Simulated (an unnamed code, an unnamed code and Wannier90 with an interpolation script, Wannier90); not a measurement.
# AlP (F-43m): quasiparticle bands by Wannier interpolation, part 3 of 3

Wanted: quasiparticle gap and band widths of AlP (F-43m) over the whole zone.

unnamed code; LDA, Wannier functions and G0W0, plane waves, PAW. Known limits of the many-body steps: not at the basis limit.

So far. Step 2 (LDA bands): The gap is indirect, with the least direct gap 1.71 eV higher. Step 4 (Wannier functions by Wannier90 (Al:3s Al:3p P:3p) on …): Near the gap the model misses directly solved bands by 4.5 meV r.m.s. and by 27 meV at most in the window tested. This tests the starting bands, not the corrections carried with them.

The database entry behind the starting cell differs from later determinations by our own check (0.1 to 0.3 % short, probably kX units), so it need not match the best structure at ambient conditions.

**5. G0W0 at every point of the mesh: 8×8×8 mesh, 186 empty bands, screening to 160 eV**

G0W0 replaces the xc potential by the self-energy, built once from these orbitals. Only a window of levels is corrected, while the sums run over the empty bands that the input names.

This step: G0W0 on LDA, plane waves, PAW.

File input.yaml:

```yaml
crystal:
  lattice:
    - [0.0, 2.7255, 2.7255]
    - [2.7255, 0.0, 2.7255]
    - [2.7255, 2.7255, 0.0]
  atoms:
    - { symbol: Al, position: [0.0, 0.0, 0.0] }
    - { symbol: P, position: [0.75, 0.75, 0.75] }
kpoints:
  mp_grid: { grid: [8, 8, 8] }
hamiltonian:
  xc: lda
scf:
  occupations: { method: fixed }
gw:
  n_empty_bands: 186
  ecut_chi: 160.0
  qp_bands: [v3, c4]
  screening: { model: contour_deformation }
```

Started as:

```sh
$ dft run input.yaml --threads 12 --pin off --max-ram 22118MiB --backend cpu --events-out ev --progress --plain --runs-dir out
```

Numbers of over 12 decimals in the logs are rounded to 6 here.

The program printed:

```text
[...]
Crystal: 2 atoms, lattice volume = 40.492 Å³
Basis set: ecut = 420 eV, 749 PW (Γ)
Bands: 8, of which v1, the nominal top of the filled ones, is band 4 counted from 1 (3 counted from 0)
Symmetry: 24 space group operations
[...]
k-points: 29 of 512 (time reversal used)
[...]
SCF iter   1: F=—  HF=-1240.042754 eV  |F-HF|=—  |Δ(HF+E_count)|=         —  Δρ=4.30e-3  dr2=7.56e-3  ethr=1.77e-3  ⟨swp⟩=5.4  Hψ=1703  notcnv=0  defer=51
[...]
SCF iter   6: F=-1240.040365 eV  HF=-1240.040365 eV  |F-HF|=1.45e-10  |Δ(HF+E_count)|=   7.92e-9  Δρ=6.39e-7  dr2=2.35e-10  ethr=2.64e-10  ⟨swp⟩=5.5  Hψ=1685  notcnv=0
SCF 1 converged in 6 iterations: F = -1240.040365 eV  dr2 = 2.35e-10
[...]
G₀W₀ screening: q 1/29
[... further progress lines ...]
SCF converged after 6 iterations
Free energy (F): -1240.040365 eV
[...]
Internal energy: -1240.040365 eV  (E = F + TS)
E sigma→0 (E₀):  -1240.040365 eV
Fermi energy:    4.913461 eV
[...]
--- Band table (eV; the first three rows and the last of 29) ---
[...]
--- G₀W₀: contour deformation, 7 samples at zero and on the imaginary axis and 3 off it, 512 q-points, 186 empty bands' worth ---
  eigenvalues of the whole cell's RPA ε∞ on this k-mesh (on a slab, of 1 + 4πα/V) = 8.1382, 8.1382, 8.1382; static W/v taken at q = 0 is 0.122877
  bands read: the sum over 190 bands ends inside a degenerate multiplet in 1 slot, whose members it reads at an even weight; the widest, k=5: bands 190 to 191 (counted from 1) at 1/2 each
    ik  band        ε_KS         Σx   Σc(E_QP)       V_xc       Z   E_QP_lin       E_QP  E_QP is
     0     2      4.9135   -15.7997     1.1866   -14.0239  0.7602     4.3207     4.3242  root
     0     3      4.9135   -15.7997     1.1866   -14.0239  0.7602     4.3207     4.3242  root
     0     4      4.9135   -15.7997     1.1866   -14.0239  0.7602     4.3207     4.3242  root
     0     5      8.0616    -8.7801    -4.2681   -13.5344  0.7751     8.5504     8.5477  root
     0     6      9.3956    -6.4451    -4.5015   -11.4152  0.7654     9.8674     9.8642  root
     0     7      9.3956    -6.4451    -4.5015   -11.4152  0.7654     9.8674     9.8642  root
     0     8      9.3956    -6.4451    -4.5015   -11.4152  0.7654     9.8674     9.8642  root
     1     2      3.6645   -15.5880     1.5432   -13.4679  0.7507     3.0832     3.0876  root
     1     3      4.7633   -15.7505     1.2328   -13.9272  0.7592     4.1691     4.1727  root
     1     4      4.7633   -15.7505     1.2328   -13.9272  0.7592     4.1691     4.1727  root
     1     5      8.4977    -7.9936    -4.3123   -12.7813  0.7724     8.9760     8.9732  root
     1     6      9.6796    -6.4489    -4.6063   -11.5218  0.7612    10.1497    10.1461  root
     1     7      9.6796    -6.4489    -4.6063   -11.5218  0.7612    10.1497    10.1461  root
     1     8      9.9022    -7.3990    -4.6212   -12.4575  0.7580    10.3428    10.3396  root
[...]
28     4      2.0492   -14.7252     2.2112   -11.9024  0.7304     1.4292     1.4377  root
    28     5      9.1313    -6.1077    -4.3621   -10.7391  0.7657     9.4016     9.4005  root
    28     6     10.7762    -7.3106    -5.1445   -12.9666  0.7363    11.2933    11.2878  root
    28     7     10.9241    -5.4004    -4.7942   -10.5437  0.7534    11.2756    11.2732  root
    28     8     11.1825    -5.4086    -5.2669   -11.0609  0.7336    11.5703    11.5679  root
```

Elapsed: 7.5 min, on 12 threads of Arm Neoverse V2, shared host; peak memory 1.4 GiB.

Numbers from this step:

```
bands summed                                 : 190
RPA ε∞ on this mesh (eigenvalues)            : 8.138, 8.138, 8.138
plane waves in the screening matrix          : 169
q-points in the mesh                         : 512
G0W0 gap on the mesh                         : 2.290 eV
k of the valence top                         : 0, 0, 0
k of the conduction bottom                   : 0, -0.5, -0.5
starting gap on the mesh                     : 1.437 eV
Z at the valence top                         : 0.7602
Z at the conduction bottom                   : 0.7899
least direct G0W0 gap on the computed points : 4.223 eV
```

The gap on the mesh goes from 1.44 eV to 2.29 eV, a correction of +0.85 eV. Between the two edge states, bare exchange in place of the xc potential would open the gap by 5.74 eV, and correlation takes back 4.88 eV.

**6. Interpolating the corrections**

A script adds the corrections, carried to the Wannier functions and back, to the LDA levels, along the path and on a 18×18×18 mesh.

| Item | Value |
| --- | --- |
| G0W0 gap over the zone | 2.29 eV |
| valence top at | Γ |
| conduction bottom at | X |
| starting gap over the zone | 1.437 eV |
| least direct G0W0 gap | 4.224 eV |
| G0W0 gap on the mesh | 2.290 eV |
| valence width, start | 5.598 eV |
| valence width, G0W0 | 5.557 eV |
| gap by a rigid shift | 2.290 eV |

Levels solved directly plus the interpolated quasiparticle correction. Limits: finite bands, cutoff and mesh. Quasiparticle bands along the path, in eV, zero at the valence-band top of each set:

```csv
point,band 2,band 3,band 4,band 5
Γ,0.00,0.00,0.00,4.22
halfway,-2.91,-1.34,-1.34,3.71
X,-5.32,-2.19,-2.19,2.29
halfway,-5.23,-2.76,-2.09,2.69
U,-5.03,-3.51,-1.80,3.21
jump to K,-5.03,-3.51,-1.80,3.21
halfway,-3.46,-1.99,-0.44,5.25
Γ,0.00,0.00,0.00,4.22
halfway,-3.22,-0.46,-0.46,4.25
L,-5.56,-0.79,-0.79,3.72
halfway,-5.19,-2.66,-1.53,4.80
W,-4.91,-3.27,-2.89,5.08
halfway,-5.15,-2.74,-2.58,3.39
X,-5.32,-2.19,-2.19,2.29
```

The same for LDA:

| point | band 2 | band 3 | band 4 | band 5 |
| --- | --- | --- | --- | --- |
| Γ | 0.00 | 0.00 | 0.00 | 3.15 |
| X | -5.37 | -2.12 | -2.12 | 1.44 |
| U | -5.08 | -3.48 | -1.75 | 2.30 |
| K | -5.08 | -3.48 | -1.75 | 2.30 |
| Γ | 0.00 | 0.00 | 0.00 | 3.15 |
| L | -5.60 | -0.77 | -0.77 | 2.68 |
| W | -4.97 | -3.23 | -2.86 | 4.22 |
| X | -5.37 | -2.12 | -2.12 | 1.44 |

The first set of quasiparticle bands as a text plot (rows in eV):

```
    5.1 |  +                   +++++                    ++++
    4.6 | + +                ++     ++   +++        ++++
    4.2 |+   ++             +         +++   ++     +        +
    3.7 |      +           +                  +++++          +
    3.3 |       +        ++
    2.8 |        +     ++                                     +
    2.4 |         +++++                                        ++
    1.9 |
    1.5 |
    1.0 |
    0.6 |
    0.1 |**                       ********
   -0.3 | **                    **  **  * ****
   -0.8 |  ****              ***  **     *    ******
   -1.2 |   *  *            *    *  *              ***
   -1.7 |       **       ***              *         * **
   -2.2 |    **   *******       * **                 *  *      **
   -2.6 |              *       * *         *          *  *  ***
   -3.1 |      *        *    **             *          ** ****
   -3.5 |       *        ****   *                        *
   -4.0 |                      *             *
   -4.4 |        *           **               *
   -4.9 |         **     ****                  *       *******
   -5.3 |           *****                       *******       ***
         Γ           X  U|K            Γ         L        W     X
```

Minima of the lowest conduction band, from levels solved directly at the displaced points, plus the interpolated correction; masses are left empty at degenerate points, on flat bands and where the interpolated correction rules the curvature; G0W0 masses are rough. Conduction valleys, by row:

```
point  k (reciprocal lattice)  valleys in the zone  G0W0 level above the valence top (eV)  LDA level above the valence top (eV)  G0W0 principal masses (m_e)  LDA principal masses (m_e)
    X     -0.500 -0.500 0.000                    3                                   2.29                                 1.437            0.235 0.235 0.677           0.243 0.243 0.780
```

Second differences of levels solved directly at the displaced points, plus the interpolated correction, at the quasiparticle band edges; no spin-orbit coupling; left empty where the band is flat or the interpolated correction rules the curvature. Effective masses, by row:

| carrier | point | Cartesian direction | band | LDA mass (m_e) | G0W0 mass (m_e) |
| --- | --- | --- | --- | --- | --- |
| hole | Γ | 100 | 4 | 0.529 | 0.533 |
| hole | Γ | 100 | 3 | 0.529 | 0.533 |
| hole | Γ | 100 | 2 | 0.191 | 0.222 |
| hole | Γ | 010 | 4 | 0.529 | 0.533 |
| hole | Γ | 010 | 3 | 0.529 | 0.533 |
| hole | Γ | 010 | 2 | 0.191 | 0.222 |
| hole | Γ | 001 | 4 | 0.529 | 0.533 |
| hole | Γ | 001 | 3 | 0.529 | 0.533 |
| hole | Γ | 001 | 2 | 0.191 | 0.222 |
| hole | Γ | 110 | 3 | 0.524 | 0.528 |
| hole | Γ | 110 | 2 | 0.144 | 0.158 |
| hole | Γ | 111 | 4 | 1.28 | 1.472 |
| hole | Γ | 111 | 3 | 1.28 | 1.472 |
| hole | Γ | 111 | 2 | 0.133 | 0.144 |
| electron | X | 100 | 5 | 0.242 | 0.234 |
| electron | X | 010 | 5 | 0.242 | 0.234 |
| electron | X | 001 | 5 | 0.78 | 0.676 |
| electron | X | 110 | 5 | 0.242 | 0.234 |
| electron | X | 111 | 5 | 0.315 | 0.299 |

Corrections by starting level (eV, on the run's own energy scale, so only their differences matter):

```csv
start,correction
-5.60,−0.55
-4.88,−0.56
-3.15,−0.61
-2.22,−0.59
-1.57,−0.63
-1.03,−0.59
-0.15,−0.59
0.00,−0.59
1.44,+0.26
2.63,+0.34
3.47,+0.40
3.96,+0.39
4.73,+0.42
5.14,+0.39
5.97,+0.35
6.77,+0.41
8.09,+0.14
10.92,+0.33
```

**7. Results**

```json
{"LDA gap": "1.44 eV", "G0W0 gap over the zone": "2.29 eV, indirect", "least direct G0W0 gap, in the model": "4.22 eV", "GW settings": "8×8×8 mesh, 186 empty bands, screening to 160 eV", "known limits": "not at the basis limit"}
```

**Reading.** The Wannier model follows the LDA bands to 4 meV r.m.s. near the gap. The G0W0 gap over the zone is 2.29 eV, indirect, from Γ to X; on the mesh alone it is 2.29 eV, nearly the same. The valence width in the model goes from 5.60 eV to 5.56 eV. At the band edge the lightest electron mass is 0.24 m_e at the start and 0.23 m_e in G0W0; the G0W0 masses rest on corrections from the 8×8×8 mesh alone and are rough. Bands and cutoff are finite, so the gap is not at the basis limit. The miss can reach some tenths of an eV and take either sign; the mesh is an error of its own. Above the frozen window of the model the interpolated levels need not meet the computed ones, even at points of the mesh.

[Paths, hosts, dates, memory and timing lines, banners, echoed tables and standing remarks are left out of the program output.]

[Logs are printed without paths, hosts, clocks, repeated set-up lines and the standing remarks that a program may print on its own settings, such as how far it seeks lower states.]

[Runs of the session that timed out or met a known fault of the program may be left out.]

[Hosts, paths, dates, database ids (printed as entryN), source tags and the programs' standing remarks are cut or masked in the printed files.]
